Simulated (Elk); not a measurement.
**Electronic structure of magnetic MnPt3**

Aim: the bands and densities of states of MnPt3 in the lowest state of several starts.

Calculated with Elk 11.2.3 (patched build); PBE; all-electron APW+lo, Dirac cores, scalar-relativistic bands.

### 1. The starting structure

Symmetry: Pm-3m, No. 221, cubic system. Conventional cell: a = 3.900 Å, b = 3.900 Å, c = 3.900 Å, α = 90.00°, β = 90.00°, γ = 90.00°. Mn has 12 Pt at 2.76 Å nearest. Pt has 4 Mn at 2.76 Å and 8 Pt at 2.76 Å nearest. Farther neighbours are not listed.

### 2. The magnetic state

Bands and densities of states are read from a converged potential, so the magnetic state comes first.

This is the lowest of the starts that converged (ferro +).

The last three numbers of an atom's line are a seed field in its sphere. It points against the wanted moment and shrinks by the factor reducebf each loop.

File elk.in:

```
tasks
  0

xctype
  20

rgkmax
  7.0

nempty
  14

swidth
  0.003

reducebf
  0.5

epsengy
  1e-05

maxscl
  100

lmaxi
  2

spinpol
  .true.

sppath
  './'

avec
  7.36993188604 0.00000000000 0.00000000000
  0.00000000000 7.36993188604 0.00000000000
  0.00000000000 0.00000000000 7.36993188604

atoms
  2
  'Mn.in'
  1
  0.0000000000 0.0000000000 0.0000000000   0.000000 0.000000 -0.105000
  'Pt.in'
  3
  0.0000000000 0.5000000000 0.5000000000   0.000000 0.000000 0.000000
  0.5000000000 0.0000000000 0.5000000000   0.000000 0.000000 0.000000
  0.5000000000 0.5000000000 0.0000000000   0.000000 0.000000 0.000000

ngridk
  6 6 6
```

Started as:

```
$ OMP_NUM_THREADS=2 elk
```

Numbers of over 12 decimals in the logs are rounded to 6 here.

What it wrote:

```text
Warning(gndstate): core states of species 2 leak from the muffin-tin :   0.4980723628E-03

--- INFO.OUT ---
┌─────────────────────────┐
│ Elk code version 11.2.3 │
└─────────────────────────┘

All units are atomic (Hartree, Bohr, etc.)

┌─────────────────────────────────────────────────┐
│ Ground-state run starting from atomic densities │
└─────────────────────────────────────────────────┘

Lattice vectors :
   7.369931886       0.000000000       0.000000000
   0.000000000       7.369931886       0.000000000
   0.000000000       0.000000000       7.369931886

Species : 1 (Mn)
 parameters loaded from : Mn.in
 name : manganese
 nuclear charge    :   -25.00000000
 electronic charge :    25.00000000
 atomic mass :    100145.9370
 muffin-tin radius :    2.400000000
 number of radial points in muffin-tin :    993
 inner part over the whole radius :   0.9953723401E-02
 number on inner part of muffin-tin    :    700
 approximate nuclear radius :   0.7074591925E-04
 number of mesh points to nuclear radius :    330
 atomic positions (lattice), magnetic fields (Cartesian) :
  1 :   0.00000000  0.00000000  0.00000000    0.00000000  0.00000000 -0.10500000

Species : 2 (Pt)
 parameters loaded from : Pt.in
 name : platinum
 nuclear charge    :   -78.00000000
 electronic charge :    78.00000000
 atomic mass :    355605.4401
 muffin-tin radius :    2.580664407
 number of radial points in muffin-tin :   1393
 inner part over the whole radius :   0.9943651749E-02
 number on inner part of muffin-tin    :    998
 approximate nuclear radius :   0.1029052813E-03
 number of mesh points to nuclear radius :    525
 atomic positions (lattice), magnetic fields (Cartesian) :
  1 :   0.00000000  0.50000000  0.50000000    0.00000000  0.00000000  0.00000000
  2 :   0.50000000  0.00000000  0.50000000    0.00000000  0.00000000  0.00000000
  3 :   0.50000000  0.50000000  0.00000000    0.00000000  0.00000000  0.00000000

Total number of atoms per unit cell :    4
Total muffin-tin volume :    273.8813217
 ratio of muffin-tin to unit cell volume :   0.6841825493

Spin treatment :
 spin-polarised
 global magnetic field (Cartesian) :    0.000000000       0.000000000       0.000000000
 collinear magnetisation in z-direction

Number of Bravais lattice symmetries :   48
Number of crystal symmetries         :   48
Crystal has inversion symmetry
Real symmetric eigensolver will be used

k-point grid :      6     6     6
k-point offset :    0.000000000       0.000000000       0.000000000
k-point set is reduced with full crystal symmetry group
Total number of k-points :       20

Muffin-tin radius times maximum |G+k| :    7.000000000
 using average radius
Maximum |G+k| for APW functions       :    2.760798533
Maximum (1/2)|G+k|²                   :    3.811004269
Maximum |G| for potential and density :    12.00000000
Constant for pseudocharge density :    8
 order of it for each species :   15  15
 order of it for pair densities of each species (exact exchange by exxq0 0: 15) :    8  10
Radial integration step length :    1

G-vector grid sizes :     30    30    30
Number of G-vectors :    11753

Maximum angular momentum used for
 APW functions            :    8
 outer part of muffin-tin :    6
 inner part of muffin-tin :    2

Number of empty states         :     56
Total number of valence states :    218
Total number of core states    :    154

Third-order local-orbitals added for an l without core states : T
Total number of local-orbitals :    137

Exchange-correlation functional :     20     0     0
 Perdew-Burke-Ernzerhof, Phys. Rev. Lett. 77, 3865 (1996)
 gradient requirement :    1
 generalised gradient approximation (GGA)

Smearing type :    3
 Fermi-Dirac
Smearing width :   0.3000000000E-02
Effective electronic temperature (K) :    947.3250744

Mixing type :    3
 Broyden mixing, J. Phys. A: Math. Gen. 17, L317 (1984)

Kohn-Sham potential initialised from atomic data

┌──────────────────────────────┐
│ Self-consistent loop started │
└──────────────────────────────┘

┌─────────────────┐
│ Loop number : 1 │
└─────────────────┘

Energies :
 Fermi                       :     0.217071
 sum of occupied eigenvalues :     -34691.276891361
 electron kinetic            :      64474.515524618
 core electron kinetic       :      61911.911673958
 Coulomb                     :     -119848.80350022
 Coulomb potential           :     -97766.874707593
 nuclear-nuclear             :     -5538.6897522433
 electron-nuclear            :     -130998.33871815
 Hartree                     :      16688.224970173
 Madelung                    :     -70965.366146425
 xc potential                :     -1398.8338881072
 xc effective B-field        :    -0.57357436804339E-01
 external B-field            :      0.000000
 exchange                    :     -1107.5382887892
 correlation                 :     -15.563660357919
 electron entropic           :    -0.44377514453557E-02
 total energy                :     -56497.394362502
 (external B-field energy excluded from total)

Density of states at Fermi energy :    153.0882627
 (states/Hartree/unit cell)

Estimated indirect band gap :   0.4513960913E-03
 from k-point 16 to k-point 8
Estimated direct band gap   :   0.2360801790E-02
 at k-point 8

Charges :
 core                        :    154.0000000
 valence                     :    105.0000000
 interstitial                :    5.293627495
 muffin-tins (core leakage)
  species : 1 (Mn)
   atom 1                    :    26.09193935     ( -0.2246773061E-06)
  species : 2 (Pt)
   atom 1                    :    75.87147772     (  0.5560144283E-03)
   atom 2                    :    75.87147772     (  0.5560144283E-03)
   atom 3                    :    75.87147772     (  0.5560144283E-03)
 total in muffin-tins        :    253.7063725
 total calculated charge     :    258.9965644
 total charge                :    259.0000000
 error                       :   0.3435612641E-02

Moments :
 interstitial                :  -0.5452297018E-01
 muffin-tins
  species : 1 (Mn)
   atom 1                    :    1.698741482
  species : 2 (Pt)
   atom 1                    :   0.1789890857
   atom 2                    :   0.1789890857
   atom 3                    :   0.1789890857
 total in muffin-tins        :    2.235708740
 total moment                :    2.181185769

[... earlier loops left out ...]

┌──────────────────┐
│ Loop number : 21 │
└──────────────────┘

Energies :
 Fermi                       :     0.374856
 sum of occupied eigenvalues :     -34665.614652848
 electron kinetic            :      64502.931483153
 core electron kinetic       :      61912.587156137
 Coulomb                     :     -119877.39860185
 Coulomb potential           :     -97697.682473666
 nuclear-nuclear             :     -5538.6897522433
 electron-nuclear            :     -131127.69912270
 Hartree                     :      16788.990273094
 Madelung                    :     -71028.557365020
 xc potential                :     -1470.5951978267
 xc effective B-field        :    -0.268464
 external B-field            :      0.000000
 exchange                    :     -1108.8087054637
 correlation                 :     -15.553313412118
 electron entropic           :    -0.29472402767798E-02
 total energy                :     -56498.832084816
 (external B-field energy excluded from total)

Density of states at Fermi energy :    101.5960718
 (states/Hartree/unit cell)

Estimated indirect band gap :   0.2048820092E-02
 from k-point 18 to k-point 6
Estimated direct band gap   :   0.3486189415E-02
 at k-point 7

Charges :
 core                        :    154.0000000
 valence                     :    105.0000000
 interstitial                :    4.671841645
 muffin-tins (core leakage)
  species : 1 (Mn)
   atom 1                    :    23.74343225     ( -0.2246776170E-06)
  species : 2 (Pt)
   atom 1                    :    76.86157537     (  0.4980723628E-03)
   atom 2                    :    76.86157537     (  0.4980723628E-03)
   atom 3                    :    76.86157537     (  0.4980723628E-03)
 total in muffin-tins        :    254.3281584
 total calculated charge     :    258.9967695
 total charge                :    259.0000000
 error                       :   0.3230454934E-02

Moments :
 interstitial                :   0.5148615870E-01
 muffin-tins
  species : 1 (Mn)
   atom 1                    :    3.767247208
  species : 2 (Pt)
   atom 1                    :   0.1203971369
   atom 2                    :   0.1203971369
   atom 3                    :   0.1203971369
 total in muffin-tins        :    4.128438619
 total moment                :    4.179924778

┌──────────────────────────────┐
│ Self-consistent loop stopped │
└──────────────────────────────┘

Warning : core states of species 2 leak from the muffin-tin :   0.4980723628E-03

Wrote STATE.OUT
```

Wall time 5.1 min (2 threads of Arm Neoverse V2, shared host); peak memory 0.34 GiB.

Spin moment in the muffin-tin sphere by atom:

```
atom  spin moment in the muffin-tin sphere (μB)
 Mn1                                       3.77
 Pt2                                       0.12
 Pt3                                       0.12
 Pt4                                       0.12
```

Numbers from this step:

* density of states at the Fermi level: 3.734 states/eV/cell
* moment between the spheres: 0.05149 μB
* magnetization: 4.180 μB
* final state: ferromagnetic

### 3. Bands and density of states

The potential is kept. Point names follow a standard table for this cell's lattice and can differ from other conventions. The density of states is interpolated from the levels on the mesh (so its value at the Fermi level can differ from the smeared one of the ground-state run), and the bands are solved anew along a path of special points.

Changes to elk.in since step 2:

```diff
@@ -1,3 +1,7 @@
 tasks
-  0
+  10
+  20
+  15
+  33
+  73
 
@@ -42,3 +46,3 @@
   1
-  0.0000000000 0.0000000000 0.0000000000   0.000000 0.000000 -0.105000
+  0.0000000000 0.0000000000 0.0000000000   0.000000 0.000000 -0.000105
   'Pt.in'
@@ -51 +55,22 @@
   6 6 6
+
+wplot
+  300 60 1
+  -0.35000 0.25000
+
+plot1d
+  7 84
+  0.00000000 0.00000000 0.00000000
+  0.00000000 0.50000000 0.00000000
+  0.50000000 0.50000000 0.00000000
+  0.00000000 0.00000000 0.00000000
+  0.50000000 0.50000000 0.50000000
+  0.00000000 0.50000000 0.00000000
+  0.50000000 0.50000000 0.50000000
+
+plot3d
+  0 0 0
+  1 0 0
+  0 1 0
+  0 0 1
+  20 20 20
```

Started as:

```
$ OMP_NUM_THREADS=2 elk
```

What it wrote:

```text
┌─────────────────────────────────┐
│ Elk code version 11.2.3 started │
└─────────────────────────────────┘

Info(readinput): the functional depends on the density's gradient
 muffin-tin radial points multiplied by    2.00000
 (not where nrmtscf is given)

┌───────────────────┐
│ Current task : 10 │
└───────────────────┘
Info(checkmt): changed muffin-tin radius of species 2 (Pt) from   2.8000 to   2.5807

Info(writedos):
 Total density of states written to TDOS.OUT

 Partial density of states written to PDOS_Sss_Aaaaa.OUT
 for all species and atoms

 Spin-quantisation axis :    0.000000000       0.000000000       1.000000000

 Eigenvalues of a random matrix symmetrised with the site
 symmetries in the Yₗₘ basis written to ELMIREP.OUT for all
 species and atoms. Degenerate eigenvalues correspond to
 irreducible representations of each site symmetry group

 Interstitial density of states written to IDOS.OUT

 Fermi energy is at zero in plots

 DOS units are states/Hartree/unit cell

┌───────────────────┐
│ Current task : 20 │
└───────────────────┘

Info(bandstr):
 Band structure plot written to BAND.OUT

 Fermi energy is at zero in plot

 Vertex location lines written to BANDLINES.OUT

┌───────────────────┐
│ Current task : 15 │
└───────────────────┘

Info(writelsj):
 muffin-tin L, S and J expectation values written to LSJ.OUT

┌───────────────────┐
│ Current task : 33 │
└───────────────────┘

Info(rhoplot): 3D density plot written to RHO3D.OUT

┌───────────────────┐
│ Current task : 73 │
└───────────────────┘

Info(vecplot):
 3D magnetisation density written to MAG3D.OUT

┌──────────────────┐
│ Elk code stopped │
└──────────────────┘
```

It took 2.5 min on 2 threads; peak memory 0.44 GiB; 4.4 min of CPU time.

The electronic bands at the labelled points (eV, zero at the Fermi level; # counts the bands kept):

```
          point  up #18  up #19  up #21  up #22  down #13  down #14  down #15  down #17
              Γ    0.07    0.55    0.55    1.68      0.19      0.67      0.67      1.93
0.45 of the way   -0.54   -0.54   -0.26    0.55     -1.14     -0.90     -0.45      0.67
              X   -1.87   -1.21   -0.25    0.57     -2.00     -2.00     -1.84      0.69
0.45 of the way   -1.85   -0.70   -0.35   -0.35     -1.80     -1.79     -1.32     -0.46
              M   -1.69   -1.69    0.67    1.50     -2.46     -2.45     -1.62     -1.23
        halfway   -0.98   -0.75   -0.28    1.49     -1.80     -1.49     -0.95     -0.19
              Γ    0.07    0.55    0.55    1.68      0.19      0.67      0.67      1.93
        halfway   -1.48   -0.36    0.23    2.52     -2.08     -1.63     -1.63      0.35
              R   -0.49   -0.42   -0.39    0.11     -0.44     -0.37     -0.37      0.23
        halfway   -0.62   -0.60   -0.47   -0.16     -2.05     -1.90     -1.86     -0.06
              X   -1.87   -1.21   -0.25    0.57     -2.00     -2.00     -1.84      0.69
0.47 of the way   -0.63   -0.62   -0.56   -0.18     -2.00     -1.95     -1.88     -0.08
              R   -0.49   -0.42   -0.39    0.11     -0.44     -0.37     -0.37      0.23
```

The density of states has structure finer than the step of the table below, so its rows give means over 1 eV, whole bins alone (the curve runs from -9.52 to 6.75 eV). Peaks (eV: height): up -3.2: 5.66, -2.3: 3.94, -1.6: 3.70, -0.5: 4.66; down -2.6: 4.09, -1.6: 3.96, 1.3: 6.54, 1.7: 7.16; Mn1 d up -3.2: 1.60, -2.1: 1.35, -1.6: 1.32, -0.5: 1.61; Mn1 d down 1.3: 4.29, 1.7: 4.23, 2.2: 1.51; Pt2 d up -5.5: 0.745, -4.1: 0.798, -3.2: 1.10, -0.5: 0.967.

The density of states by energy, zero at the Fermi level; means over each step; values in states/eV/cell:

```
energy (eV)     up   down  Mn1 d up  Mn1 d down  Pt2 d up  Pt2 d down
         -9  0.127  0.106    1.4e-4      4.0e-5    8.4e-4      8.4e-4
         -8  0.305  0.283   0.00180      6.0e-4   0.00819     0.00747
         -7  0.692  0.581    0.0227     0.00673    0.0778      0.0539
         -6   2.70   2.18     0.182      0.0478     0.511       0.424
         -5   2.41   2.53     0.193      0.0576     0.541       0.611
         -4   2.98   2.62     0.362      0.0565     0.657       0.653
         -3   3.44   2.61     0.978       0.109     0.624       0.656
         -2   3.44   3.15      1.24       0.178     0.584       0.829
         -1   3.24   1.85      1.07       0.169     0.662       0.416
          0   1.99   1.06     0.437      0.0619     0.449       0.285
          1  0.644   1.83     0.118        1.17     0.103       0.137
          2  0.397   3.02    0.0227        1.86    0.0653       0.260
          3  0.594  0.528    0.0288       0.269    0.0833      0.0376
          4  0.532  0.755    0.0331       0.294    0.0564      0.0542
          5  0.366  0.578    0.0243       0.129    0.0317      0.0413
          6  0.529  0.419    0.0353      0.0626    0.0448      0.0278
```

### 4. Summary of results

```
state          : ferromagnetic
largest moment : 3.77 μB
```

In words: Right at the Fermi level (the table gives means over its steps) the density of states is 2.2 states/eV a cell for spin up and 1.6 for spin down. Within the window shown, the centres of the Mn1 d states of the two spins lie 3.4 eV apart, a rough measure of the splitting of the spins. The state is the lowest of the starts that converged; no opposed start was among them. These are Kohn–Sham levels without spin–orbit coupling.

[Logs and program files are shortened in this print: banners, set-up blocks, solver, clock and traceback lines can be left out without a mark of their own.]

[Logs are printed without paths, hosts, clocks, repeated set-up lines and the standing remarks that a program may print on its own settings, such as how far it seeks lower states.]

[Hosts, paths, dates, database ids (printed as entryN), source tags and the programs' standing remarks are cut or masked in the printed files.]

[Where a cell is said to come from a database of computed structures, the database is the Materials Project.]
